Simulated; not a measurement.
# B_C-B_C in C (Fd-3m): charge-transition levels and formation energies

Charge states of B_C-B_C in C (Fd-3m), set against the band edges. Model: a cell of 64 host atoms with 2 B put on sites of the host.

Method: place-levels on r2SCAN runs: charge-transition levels and formation energies with image-charge correction and potential alignment at the atomic sites.

Experimental background.

“Enhanced Electron Emission Performance and Air‐Surface Stability in ScO‐Terminated Diamond for Thermionic Energy Converters” (2024, pmc:11600692) quotes from earlier work for C, diamond (bulk crystal): band gap (experimental band gap used as input) 5.47 eV [Literature experimental gap used as input, no source or temperature given; indirect gap …].

### Step 1. Set-up

The cell holds 64 atoms: 62 C and 2 B. Its edges and angles: a = 7.120 Å, b = 7.120 Å, c = 7.120 Å, α = 90.0°, β = 90.0°, γ = 90.0°. It derives from C (space group Fd-3m). Nearest the centre at fractional (0.438, 0.438, 0.562): B16 at 0.77 Å, B57 at 0.77 Å, C61 at 1.94 Å, C27 at 1.94 Å, C42 at 1.94 Å, C12 at 1.94 Å, C38 at 1.94 Å, C23 at 1.94 Å.

Structure file:

```xyz
64
Lattice="7.1203 0.0000 0.0000 0.0000 7.1203 0.0000 0.0000 0.0000 7.1203" Properties=species:S:1:pos:R:3 pbc="T T T"
C     0.0000    0.0000    0.0000
C     0.0000    1.7801    1.7801
C     1.7801    0.0000    1.7801
C     1.7801    1.7801    0.0000
C     0.8900    0.8900    0.8900
C     0.8900    2.6701    2.6701
C     2.6701    0.8900    2.6701
C     2.6701    2.6701    0.8900
C     0.0000    0.0000    3.5602
C     0.0000    1.7801    5.3403
C     1.7801    0.0000    5.3403
C     1.7801    1.7801    3.5602
C     0.8900    0.8900    4.4502
C     0.8900    2.6701    6.2303
C     2.6701    0.8900    6.2303
B     2.6701    2.6701    4.4502
C     0.0000    3.5602    0.0000
C     0.0000    5.3403    1.7801
C     1.7801    3.5602    1.7801
C     1.7801    5.3403    0.0000
C     0.8900    4.4502    0.8900
C     0.8900    6.2303    2.6701
C     2.6701    4.4502    2.6701
C     2.6701    6.2303    0.8900
C     0.0000    3.5602    3.5602
C     0.0000    5.3403    5.3403
C     1.7801    3.5602    5.3403
C     1.7801    5.3403    3.5602
C     0.8900    4.4502    4.4502
C     0.8900    6.2303    6.2303
C     2.6701    4.4502    6.2303
C     2.6701    6.2303    4.4502
C     3.5602    0.0000    0.0000
C     3.5602    1.7801    1.7801
C     5.3403    0.0000    1.7801
C     5.3403    1.7801    0.0000
C     4.4502    0.8900    0.8900
C     4.4502    2.6701    2.6701
C     6.2303    0.8900    2.6701
C     6.2303    2.6701    0.8900
C     3.5602    0.0000    3.5602
C     3.5602    1.7801    5.3403
C     5.3403    0.0000    5.3403
C     5.3403    1.7801    3.5602
C     4.4502    0.8900    4.4502
C     4.4502    2.6701    6.2303
C     6.2303    0.8900    6.2303
C     6.2303    2.6701    4.4502
C     3.5602    3.5602    0.0000
C     3.5602    5.3403    1.7801
C     5.3403    3.5602    1.7801
C     5.3403    5.3403    0.0000
C     4.4502    4.4502    0.8900
C     4.4502    6.2303    2.6701
C     6.2303    4.4502    2.6701
C     6.2303    6.2303    0.8900
B     3.5602    3.5602    3.5602
C     3.5602    5.3403    5.3403
C     5.3403    3.5602    5.3403
C     5.3403    5.3403    3.5602
C     4.4502    4.4502    4.4502
C     4.4502    6.2303    6.2303
C     6.2303    4.4502    6.2303
C     6.2303    6.2303    4.4502
```

Known beforehand: the electronic dielectric constant, 5.88, and the static one, 5.88, computed on the host (DFPT, PBEsol, on the r2SCAN cell), and a cell off the functional's own equilibrium shifts the ionic part.

The cell's shortest repeat is 7.1 Å.

### Step 2. The runs of each charge state

A transition level is the Fermi level at which two charge states cost the same, so each charge needs its own total energy, at its own relaxed structure.

Random displacements of about 0.05 Å break the site symmetry at the start, so that the relaxation can reach a distorted minimum if there is one. Forces are taken at the zone centre alone. The cell holds 1 electron more than the neutral one, with a uniform background that keeps it neutral on the whole. The electron count is odd, so at least one spin is unpaired; this run locks the moment at 1 μB.

The sampling was tested on the host first: at the k-points planned (1x1x1 Gamma-centred) its energy lies 0.098 eV an atom from the dense-mesh value, so the final energies take a denser sampling.

One of the inputs; charge, spin and start change from state to state.

qm1_M1.relax_smeared/input.yaml

```yaml
crystal:
  lattice:
    - [3.56017302, 0.0, 0.0]
    - [0.0, 3.56017302, 0.0]
    - [0.0, 0.0, 3.56017302]
  atoms:
    - { symbol: C, position: [0.0, 0.0, 0.0] }
    - { symbol: C, position: [0.0, 0.5, 0.5] }
    - { symbol: C, position: [0.5, 0.0, 0.5] }
    - { symbol: C, position: [0.5, 0.5, 0.0] }
    - { symbol: C, position: [0.25, 0.25, 0.25] }
    - { symbol: C, position: [0.25, 0.75, 0.75] }
    - { symbol: C, position: [0.75, 0.25, 0.75] }
    - { symbol: C, position: [0.75, 0.75, 0.25] }
  supercell: [2, 2, 2]
  defects:
    - { substitution: { at: 56, symbol: B } }
    - { substitution: { at: 15, symbol: B } }
total_charge: -1
basis:
  ecutwfc: 500
  xc_grid: 2
hamiltonian:
  xc: r2scan
kpoints:
  mp_grid: { grid: [1, 1, 1] }
magnetization:
  spin_polarized: true
  initial_magnetization: 1
  spin_locking: { lock_magnetization: hard }
scf:
  occupations: { method: fermi_dirac, width: 0.01 }
  max_iter: 60
output:
  forces: true
  charged_corrections:
    epsilon: 5.88
    static_epsilon: 5.88
    defect_position: [0.4375, 0.4375, 0.5625]
relax:
  f_tol: 0.01
  max_steps: 80
  random_displacement: { amplitude: 0.05, seed: 1519 }
checkpoint:
  write: "../qm1_M1.relax_smeared.run"
  compress: false
  write_wavefunctions: true
  write_every: 100000
```

Started as:

```console
dft run input.yaml --threads 4 --pin off --max-ram 9420MiB --backend cpu --events-out ev --progress --plain --runs-dir out
```

Defect states can disperse in a cell of this size, so the energy is taken again at a 2×2×2 shifted mesh, on the relaxed structure.

The run of this state that the levels use, under r2SCAN:

qm1_M1.point/input.yaml

```yaml
crystal:
  checkpoint: "../qm1_M1.relax_smeared.run"
  host: checkpoint
total_charge: -1
basis:
  ecutwfc: 500
  xc_grid: 2
hamiltonian:
  xc: r2scan
kpoints:
  mp_grid: { grid: [2, 2, 2], shift: [0.5, 0.5, 0.5] }
magnetization:
  spin_polarized: true
  initial_magnetization: 1
  spin_locking: { lock_magnetization: hard }
scf:
  occupations: { method: fermi_dirac, width: 0.01 }
  max_iter: 60
output:
  forces: true
  eigenvalues: true
  charged_corrections:
    epsilon: 5.88
    static_epsilon: 5.88
    defect_position: [0.4375, 0.4375, 0.5625]
  eigenstates: { localisation: true }
  populations: true
  efg: {}
  band_densities: [{ bands: [v1, v1] }, { bands: [c1, c1] }]
  write_density: true
  write_potential: true
  volumetric_format: npy
  elf: true
checkpoint:
  read: "../qm1_M1.relax_smeared.run"
  write: "../qm1_M1.point.run"
  compress: false
  write_wavefunctions: false
  write_every: 100000
```

Relaxations under r2SCAN at the zone centre alone; times on 4 threads of Arm Neoverse N1, shared host:

```
charge  moment (μB)  occupations    outcome  steps  largest displacement against the far atoms (Å)  time
     0            0  fermi-dirac  converged      8                                            0.17  58 s
    −1            1  fermi-dirac  converged      6                                            0.10  94 s
```

Single points under r2SCAN at a 2×2×2 shifted mesh; times on 4 threads of Arm Neoverse N1, shared host:

```
charge  moment (μB)  occupations    outcome     time
     0            0  fermi-dirac  converged     19 s
    −1            1  fermi-dirac  converged  2.5 min
```

Distances (Å) from the ideal centre to the nearest atoms after relaxation with r2SCAN:

```
charge  moment (μB)      1.      2.      3.      4.      5.      6.
    −1            1  B 0.87  B 0.87  C 1.97  C 1.97  C 1.97  C 1.98
     0            0  B 0.94  B 0.94  C 1.96  C 1.96  C 1.96  C 1.96
```

### Step 3. Placing the levels, r2SCAN

A charged cell interacts with its images and the background, and its potential has another zero than the host's. place-levels removes the first by a point-charge model, screened by the static dielectric constant since the ions have relaxed around the charge, and the second by comparing potentials at atoms far from the defect.

The host is a run of the defect-free crystal in the same cutoffs, grids and k-points, so that basis and sampling errors cancel in part in the differences. The host is run in a cell of 8 atoms on a matching mesh. Its band edges are searched through the zone by a band path, so the gap is smaller than, or equal to, that on the mesh. Chemical potentials are energies per atom of C (diamond) and B (alpha-rhombohedral (B12)), run with the same functional and cutoff. Carbon is taken as diamond, which semilocal functionals can put about 0.1 eV an atom over graphite.

levels.point.yaml

```yaml
host:
  run: host.point.run
states: [q0.point.run, qm1_M1.point.run]
geometry_from:
  q0.point.run: q0.relax_smeared.run
  qm1_M1.point.run: qm1_M1.relax_smeared.run
chemical_potentials:
  C:
    energy: -251.555749
    dataset: <sha256 of the dataset>
  B:
    energy: -156.553983
    dataset: "<sha256 of the dataset>"
epsilon: 5.88
static_epsilon: 5.88
vertical:
  - { from: qm1_M1.point.run, to: qm1_M1.point_neutral.run }
```

Started as:

```console
dft place-levels levels.point.yaml -- --threads 4 --pin off --max-ram 9420MiB
```

Numbers of over 12 decimals in the logs are rounded to 6 here.

The program printed:

```text
[... repeated set-up lines and file paths are left out, and long positions are rounded to six places ...]
(0/-1) 0.744 eV above the valence edge, 3.617 eV under the conduction edge
formation energy of charge 0: +2.274 eV with the Fermi level at the valence edge
formation energy of charge -1: +3.018 eV with the Fermi level at the valence edge
vertical -1 to 0: no energy, since no alignment is typed
  the change from vertical[0].from (qm1_M1.point.run) to vertical[0].to (qm1_M1.point_neutral.run): by its spins about the atoms it stands at 0.437 0.437 0.562, with an rms radius of about 2.5 Å (1.4 1.4 1.4 Å across the planes of the cell's vectors); [...]
  edges by r2scan, gap 4.362 eV; the host is sampled to repeats of 20.14 Å
  the defect's cells are sampled to repeats of 20.14 Å, like sampling
  charge 0: +0.000 eV for its dipole among its images, +0.000 omitted
  charge -1: -15893.1704 eV with its correction of +0.461 eV, at epsilon 5.88, aligned at sites: +0.0268 eV, mean over 32 atomic sites at or beyond 3.56 Å from the defect at [0.4375, 0.4375, 0.5625], with +0.005794 for the charge's moments and without [...]
  of states[0] (q0.point.run): its alignment with the host at atomic sites is doubtful: the mean over the far sites moves by +0.0542 eV from their farther parts to their nearer, more than 0.05 eV. [...]
  of states[1] (qm1_M1.point.run): it parts from the run at its places by a charge that spreads by about 1.4 Å along one vector (1.2 Å or more is wide), by the spins about the atoms, where the cell does not tell a trapped carrier from a band state. [...]
  of vertical[0].from (qm1_M1.point.run): stability_check_not_made; [...]
```

Elapsed: 0.43 s, on 4 threads of Arm Neoverse N1, shared host.

Levels between the charges placed, in eV above the valence top:

```
        gap (eV)  (0/−1)
r2SCAN      4.36    0.74
```

Corrections by state:

```
charge  moment (μB)  image terms and alignment (eV)  band filling (eV)  ε used  over the lowest of its charge, as the program ranks them, band filling apart (eV)
     0          0.0                           0.000                  -       -                                                                              0.000
    −1          1.0                           0.461                  -    5.88                                                                              0.000
```

The charged structures listed were also run neutral, and place-levels reads from each pair, by the potential or the spins, how wide the charge is by which they differ; that can be the carrier of either run.

```
charge  rms radius (Å)  spread where it is widest against the cell (Å)  wide from (Å)  reading
    −1             2.5                                            1.45           1.23     wide
```

The neutral runs of these pairs need not share the spin of the lowest neutral state, and very wide values only mean spread over the cell.

From the program's caveats on the states, each cut to its opening words:

- charge 0: its alignment with the host at atomic sites is doubtful: the mean over the far sites moves by +0.0542 eV from their farther parts to their nearer, more than [...]
- charge −1 (1 μB): it parts from the run at its places by a charge that spreads by about 1.4 Å along one vector (1.2 Å or more is wide), by the spins about the atoms, where the [...]
- charge −1 (1 μB): flagged: stability check not made

Chemical potentials of the elements' reference phases, run alike. Formation energy by charge state (elemental references; gap 4.36 eV):

```
charge  at valence top (eV)  at conduction bottom (eV)  correction included (eV)
     0                 2.27                       2.27                      0.00
    −1                 3.02                      -1.34                      0.46
```

(Fermi level (eV), lowest formation energy (eV)): (0.00, 2.27), (0.40, 2.27), (0.79, 2.23), (1.19, 1.83), (1.58, 1.43), (1.98, 1.04), (2.38, 0.64), (2.78, 0.24), (3.17, -0.16), (3.57, -0.55), (3.97, -0.95), (4.36, -1.34)

### Step 4. Outcome

| Property | Result |
| --- | --- |
| gap of the host | 4.36 eV (r2SCAN) |
| level (0/minus 1) | 0.74 eV above the valence top |
| lowest of the charges placed, just above the valence top (0.02 eV) | 0 |
| lowest of the charges placed, just below the conduction bottom (0.02 eV) | −1 |
| lowest formation energy at mid-gap of the charges run, elemental references | 0.84 eV |

**Reading.** Of the charges placed (−1 and 0), the lowest changes at 0.74 eV (0/−1) above the valence top, in a gap of 4.36 eV. Charges above 0 and below −1 were not placed, so these runs say nothing of levels that involve them. States placed: 0 at 0 μB; −1 at 1 μB. Other spin states or structures, where not listed, weren't placed. B is taken at its element; compounds, which aren't counted here, bound the chemical potentials and would shift these formation energies. The program doubts the alignment of potentials for at least one state, a sign that the cell is small. Limits: the images are only 7.1 Å apart; r2SCAN makes the gap too small and tends to spread out bound carriers; force components of up to 0.57 eV/Å remain in a run at the final settings.

Computed beside measured:

| quantity | measured | r2SCAN |
| --- | --- | --- |
| band gap (least gap of the host) (eV) | 5.47 | 4.36 (-1.11 eV) |

Measured values from pmc:11600692 (2024).

Verdict: The band gap is off by -1.11 eV: a clear miss. Local and semilocal functionals usually give gaps below the measured ones. Zero-point and thermal motion shift the measured gap.

[Logs are printed without paths, hosts, clocks, repeated set-up lines and the standing remarks that a program may print on its own settings, such as how far it seeks lower states.]

[Hosts, paths, dates, database ids (printed as entryN), source tags and the programs' standing remarks are cut or masked in the printed files.]

[Where a table of states has a column of steps, it counts the stored structures, which are thinned; the runs took as many ionic steps or more.]

[A defect's name tells the site on which it was built; relaxed atoms can leave that site.]

[For some hosts the program warned that the k-mesh of the response run may be too coarse for force constants and the static dielectric constant; such warnings are not shown here.]
